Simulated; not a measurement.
**Magnetic state of hypothetical KMnS2 from several starts**

Aim: find out whether hypothetical KMnS2 carries moments, and which collinear order costs least.

Method: LDA with U = 4 eV on Mn d; plane-wave spin-polarised DFT, collinear, default PAW files, relaxation of atoms and cell.

This is a report of a sequence of runs, with most program output left out.

## 1. The starting structure

The structure is tetragonal, space group I-4m2 (No. 119). Conventional cell: a = 3.834 Å, b = 3.834 Å, c = 13.402 Å, α = 90.00°, β = 90.00°, γ = 90.00°. Nearest to K lie 8 S at 3.40 Å. Nearest to Mn lie 4 S at 2.32 Å. S has 2 Mn at 2.32 Å and 4 K at 3.40 Å nearest. invented: RbMnSe2 (I-4m2) with S for Se, K for Rb. Farther neighbours and most contacts between anions are not listed.

## 2. Coarse relaxation

Lattice and positions are set free, within the symmetry that the program keeps.

Input file input.yaml:

```yaml
crystal:
  lattice:
    - [-1.91703, 1.91703, 6.700895]
    - [1.91703, -1.91703, 6.700895]
    - [1.91703, 1.91703, -6.700895]
  atoms:
    - { symbol: K, position: [0.0, 0.0, 0.0] }
    - { symbol: Mn, position: [0.25, 0.75, 0.5], spin: 4.5 }
    - { symbol: S, position: [0.652579, 0.652579, 0.0] }
    - { symbol: S, position: [0.347421, 0.347421, 0.0] }
magnetization:
  spin_polarized: true
kpoints:
  mp_grid: { grid: [6, 6, 6] }
hamiltonian:
  xc: lda
  hubbard: { sites: [{ species: Mn, l: d, u_eff: 4.0 }] }
scf:
  occupations: { method: fermi_dirac, width: 0.1 }
  lower_state_search: "off"
relax:
  adjacent_minimum: "off"
  f_tol: 0.05
  max_steps: 40
  cell: { stress_tol: 0.5 }
```

On the command line:

```
$ dft run input.yaml --threads 2 --pin off --max-ram 5120MiB --backend cpu --events-out ev --progress --plain --runs-dir out
```

Wall time 27 s (2 threads of Arm Neoverse V2, shared host); peak memory 0.45 GiB; 52 s of CPU time.

Relaxation path:

```
step  energy less that of the first step (eV)  largest force component (eV/Å)  pressure (GPa)  volume (Å³)
   1                                   0.0000                          0.4881           -1.97        98.50
   2                                  -0.1339                          0.1709           -0.96        91.92
   3                                  -0.1525                          0.0849            0.34        87.46
   4                                  -0.1561                          0.0088            0.04        88.49
  5*                                  -0.1554                          0.0089            0.04        88.49
```

Relaxation steps marked * repeat the geometry before them on a plane-wave basis chosen anew for their cell, so energy and pressure can jump there.

The run keeps the 8 symmetry operations that it works with, so distortions that break them were not tested.

```
conventional cell, symmetrised  before   after   change
                         a (Å)   3.834   3.680   -4.0 %
                         b (Å)   3.834   3.680   -4.0 %
                         c (Å)  13.402  13.070   -2.5 %
              volume (Å³/atom)   24.63   22.12  -10.2 %
```

The atoms that moved most (Å, as changes of fractional coordinates times the final cell):

```
atom     dx     dy      dz  length
  S4  0.000  0.000   0.149   0.149
  S3  0.000  0.000  -0.149   0.149
```

The relaxation ends with a largest force component of 0.0089 eV/Å and a pressure of 0.04 GPa.

## 3. Relaxation

This relaxation starts from the cell in which the run before ended, with a plane-wave basis chosen for that cell.

input.yaml, the sections that differ from step 2:

```yaml
crystal:
  lattice:
    - [-1.83987337, 1.83987337, 6.53517771]
    - [1.83987337, -1.83987337, 6.53517771]
    - [1.83987337, 1.83987337, -6.53517771]
  atoms:
    - { symbol: K, position: [0.0, 0.0, 0.0] }
    - { symbol: Mn, position: [0.25, 0.75, 0.5], spin: 4.5 }
    - { symbol: S, position: [0.64119469, 0.64119469, 0.0] }
    - { symbol: S, position: [0.35880531, 0.35880531, 0.0] }
kpoints:
  mp_grid: { grid: [10, 10, 10] }
relax:
  adjacent_minimum: "off"
  f_tol: 0.01
  max_steps: 60
  cell: {}
# magnetization, hamiltonian, scf: as in step 2
```

Run time: 61 s. Hardware: 2 threads; peak memory 0.67 GiB; 2 min of CPU time.

Relaxation path:

```
step  energy less that of the first step (eV)  largest force component (eV/Å)  pressure (GPa)  volume (Å³)
   1                                   0.0000                          0.0025            0.02        88.49
   2                                  -0.0004                          0.0075            0.01        88.52
   3                                  -0.0008                          0.0015            0.02        88.44
  4*                                  -0.0008                          0.0015            0.02        88.44
```

Relaxation steps marked * repeat the geometry before them on a plane-wave basis chosen anew for their cell, so energy and pressure can jump there.

The run keeps the 8 symmetry operations that it works with, so distortions that break them were not tested.

```
conventional cell, symmetrised  before   after  change
                         a (Å)   3.680   3.660  -0.5 %
                         b (Å)   3.680   3.660  -0.5 %
                         c (Å)  13.070  13.202  +1.0 %
              volume (Å³/atom)   22.12   22.11  -0.1 %
```

The cell shrank by 0.1 % in volume.

## 4. Run 1 (ferro +)

A self-consistent run from these starting moments shows which magnetic state they lead to.

All moments start parallel, the simplest order.

input.yaml, the sections that differ from step 3:

```yaml
crystal:
  lattice:
    - [-1.83016643, 1.83016643, 6.60114713]
    - [1.83016643, -1.83016643, 6.60114713]
    - [1.83016643, 1.83016643, -6.60114713]
  atoms:
    - { symbol: K, position: [0.0, 0.0, 0.0] }
    - { symbol: Mn, position: [0.25, 0.75, 0.5], spin: 4.5 }
    - { symbol: S, position: [0.64126724, 0.64126724, 0.0] }
    - { symbol: S, position: [0.35873276, 0.35873276, 0.0] }
scf:
  occupations: { method: fermi_dirac, width: 0.1 }
checkpoint:
  write: ground.run
  compress: false
  write_wavefunctions: false
  write_every: 100000
# magnetization, kpoints, hamiltonian: as in step 3
# relax: removed
```

Run time: 29 s. Hardware: 2 threads; peak memory 0.64 GiB; 57 s of CPU time.

Site moment by atom:

```
atom  site moment (μB)
  K1              0.01
 Mn2              3.94
  S3             -0.17
  S4             -0.17
```

The run ends ferromagnetic, with moments up to 3.94 μB.

## 5. Run 2 (antiferro q=(0,1/2,0) +−)

Wavevectors q are in fractions of the reciprocal vectors of the first cell as typed.

Now an order with opposed moments, at the same cutoff and smearing.

The shells start from the occupation matrices of the lowest run so far, in the hope that the orders share one orbital state.

This order needs a doubled cell of 8 atoms.

Input file input.yaml:

```yaml
crystal:
  lattice:
    - [-1.83016643, 1.83016643, 6.60114713]
    - [3.66033286, -3.66033286, 13.20229426]
    - [1.83016643, 1.83016643, -6.60114713]
  atoms:
    - { symbol: K, position: [0.0, 0.0, 0.0] }
    - { symbol: K, position: [0.0, 0.5, 0.0] }
    - { symbol: Mn, position: [0.25, 0.375, 0.5], spin: 4.5 }
    - { symbol: Mn, position: [0.25, 0.875, 0.5], spin: -4.5 }
    - { symbol: S, position: [0.64126724, 0.32063362, 0.0] }
    - { symbol: S, position: [0.64126724, 0.82063362, 0.0] }
    - { symbol: S, position: [0.35873276, 0.17936638, 0.0] }
    - { symbol: S, position: [0.35873276, 0.67936638, 0.0] }
magnetization:
  spin_polarized: true
kpoints:
  mp_grid: { grid: [10, 5, 10] }
hamiltonian:
  xc: lda
  hubbard:
    occupation_matrices:
      a1_more:
        matrix:
          - [0.99, 0.0, 0.0, 0.0, 0.0]
          - [0.0, 0.9423, 0.0, 0.0, 0.0]
          - [0.0, 0.0, 0.9423, 0.0, 0.0]
          - [0.0, 0.0, 0.0, 0.9684, 0.0]
          - [0.0, 0.0, 0.0, 0.0, 0.9866]
      a1_less:
        matrix:
          - [0.0508, 0.0, 0.0, 0.0, 0.0]
          - [0.0, 0.1322, 0.0, 0.0, 0.0]
          - [0.0, 0.0, 0.1322, 0.0, 0.0]
          - [0.0, 0.0, 0.0, 0.1116, 0.0]
          - [0.0, 0.0, 0.0, 0.0, 0.065]
    sites:
      - { site: 2, l: d, u_eff: 4.0, starting_ns: [{ spin: up, occupation_matrix: a1_more }, { spin: down, occupation_matrix: a1_less }] }
      - { site: 3, l: d, u_eff: 4.0, starting_ns: [{ spin: up, occupation_matrix: a1_less }, { spin: down, occupation_matrix: a1_more }] }
scf:
  occupations: { method: fermi_dirac, width: 0.1 }
  lower_state_search: "off"
checkpoint:
  write: ground.run
  compress: false
  write_wavefunctions: false
  write_every: 100000
output:
  write_density: true
  write_potential: true
  elf: true
  volumetric_format: npy
```

The job ended after 89 s (2 threads; peak memory 1.7 GiB; 2.9 min of CPU time).

Site moment by atom:

```
atom  site moment (μB)
  K1              0.00
  K2              0.00
 Mn3              3.92
 Mn4             -3.92
  S5             -0.14
  S6              0.14
  S7             -0.01
  S8              0.01
```

The run ends antiferromagnetic, with moments up to 3.92 μB, 23.9 meV an atom above the first run in free energy.

## 6. Start 3: antiferro q=(0,0,1/2) +−

The density is converged from the given moments; the state reached depends on that start.

To compare like with like, the orbital state of the lowest run so far is carried over.

The cell is doubled to 8 atoms to hold this order.

This run holds the same structure in another cell (b 14.181 → 7.090 Å, c 7.090 → 14.181 Å).

input.yaml, the sections that differ from step 5:

```yaml
crystal:
  lattice:
    - [-1.83016643, 1.83016643, 6.60114713]
    - [1.83016643, -1.83016643, 6.60114713]
    - [3.66033286, 3.66033286, -13.20229426]
  atoms:
    - { symbol: K, position: [0.0, 0.0, 0.0] }
    - { symbol: K, position: [0.0, 0.0, 0.5] }
    - { symbol: Mn, position: [0.25, 0.75, 0.25], spin: 4.5 }
    - { symbol: Mn, position: [0.25, 0.75, 0.75], spin: -4.5 }
    - { symbol: S, position: [0.64126724, 0.64126724, 0.0] }
    - { symbol: S, position: [0.64126724, 0.64126724, 0.5] }
    - { symbol: S, position: [0.35873276, 0.35873276, 0.0] }
    - { symbol: S, position: [0.35873276, 0.35873276, 0.5] }
kpoints:
  mp_grid: { grid: [10, 10, 5] }
# magnetization, hamiltonian, scf, checkpoint: as in step 5
# output: removed
```

Wall time 50 s (2 threads); peak memory 1.3 GiB.

Site moment by atom:

```
atom  site moment (μB)
  K1              0.00
  K2              0.00
 Mn3              3.92
 Mn4             -3.92
  S5              0.00
  S6              0.00
  S7              0.00
  S8              0.00
```

The run ends antiferromagnetic, with moments up to 3.92 μB, 49.5 meV an atom above the first run in free energy.

## 7. Energies of the orders

Lowest of the starts tried; no proof of the ground state. Ranking, by row:

```
             typed order        final state  order kept  energy over the lowest (meV an atom)  energy (meV a magnetic atom)  largest moment (μB)  net moment (μB a cell)  atoms
                 ferro +      ferromagnetic         yes                                     0                             0                3.943                   4.005      4
antiferro q=(0,1/2,0) +-  antiferromagnetic         yes                                 23.92                         95.69                3.921                       0      8
antiferro q=(0,0,1/2) +-  antiferromagnetic         yes                                 49.52                         198.1                 3.92                       0      8
```

## 8. Do the couplings give these energies?

Couplings from a run on the lowest state (constrained moments), for some of the shells:

```
 pair  distance (Å)  mean J (meV)  range within the shell (meV)
Mn–Mn          3.66          14.3                             0
Mn–Mn          5.18         0.373                             0
Mn–Mn          7.09          1.76                             0
Mn–Mn          7.32          1.60                             0
Mn–Mn          8.18       -0.0944                             0
Mn–Mn          8.78        0.0414                             0
Mn–Mn         10.19        0.0625                             0
Mn–Mn         10.35      -0.00309                             0
```

With E = −Σ J e·e over ordered pairs, summed pair by pair out to 11.43 Å, the orders cost (meV a magnetic atom):

```
             typed order  self-consistent  from the couplings
                 ferro +              0.0                 0.0
antiferro q=(0,1/2,0) +-             95.7                74.3
antiferro q=(0,0,1/2) +-            198.1               127.4
```

## 9. What came out

```yaml
lowest_state_found: ferromagnetic (typed ferro +)
largest_site_moment_in_that_state: 3.94 μB
net_moment_a_cell_in_that_state: 4 μB
next_state: antiferromagnetic, 95.7 meV a magnetic atom higher
```

In words: Of the runs that finished, the ferromagnetic state from the start «ferro +» lies lowest, with moments up to 3.94 μB, 96 meV a magnetic atom below the next, an antiferromagnetic state. The moments on Mn change by no more than 1 % between the orders, so they keep their size. The couplings rank the orders as the self-consistent runs do; the largest miss is 70.7 meV, on an order at 198 meV. These are free energies at a smearing of 0.1 eV. Over both relaxations the volume changed by -10.2 %. The shortest Mn–Mn distance went from 3.83 to 3.66 Å.

To bear in mind: Only free energies at a smearing of 0.1 eV are compared; with states at the Fermi level the differences shift at zero width. Only the starts of this study were tried, which is no proof of the ground state: further patterns and wavevectors are not in the ranking. This state has no gap, for one spin at least. Whether the real crystal is a metal was not checked: correlation or a distortion that this level or cell lacks can open a gap in such compounds, and a U can create order in a metal. The compound is invented; its stability against other structures was not tested.

[Logs and program files are shortened in this print: banners, set-up blocks, solver, clock and traceback lines can be left out without a mark of their own.]

[Logs are printed without paths, hosts, clocks, repeated set-up lines and the standing remarks that a program may print on its own settings, such as how far it seeks lower states.]

[Hosts, paths, dates, database ids (printed as entryN), source tags and the programs' standing remarks are cut or masked in the printed files.]

[Where a cell is said to come from a database of computed structures, the database is the Materials Project.]
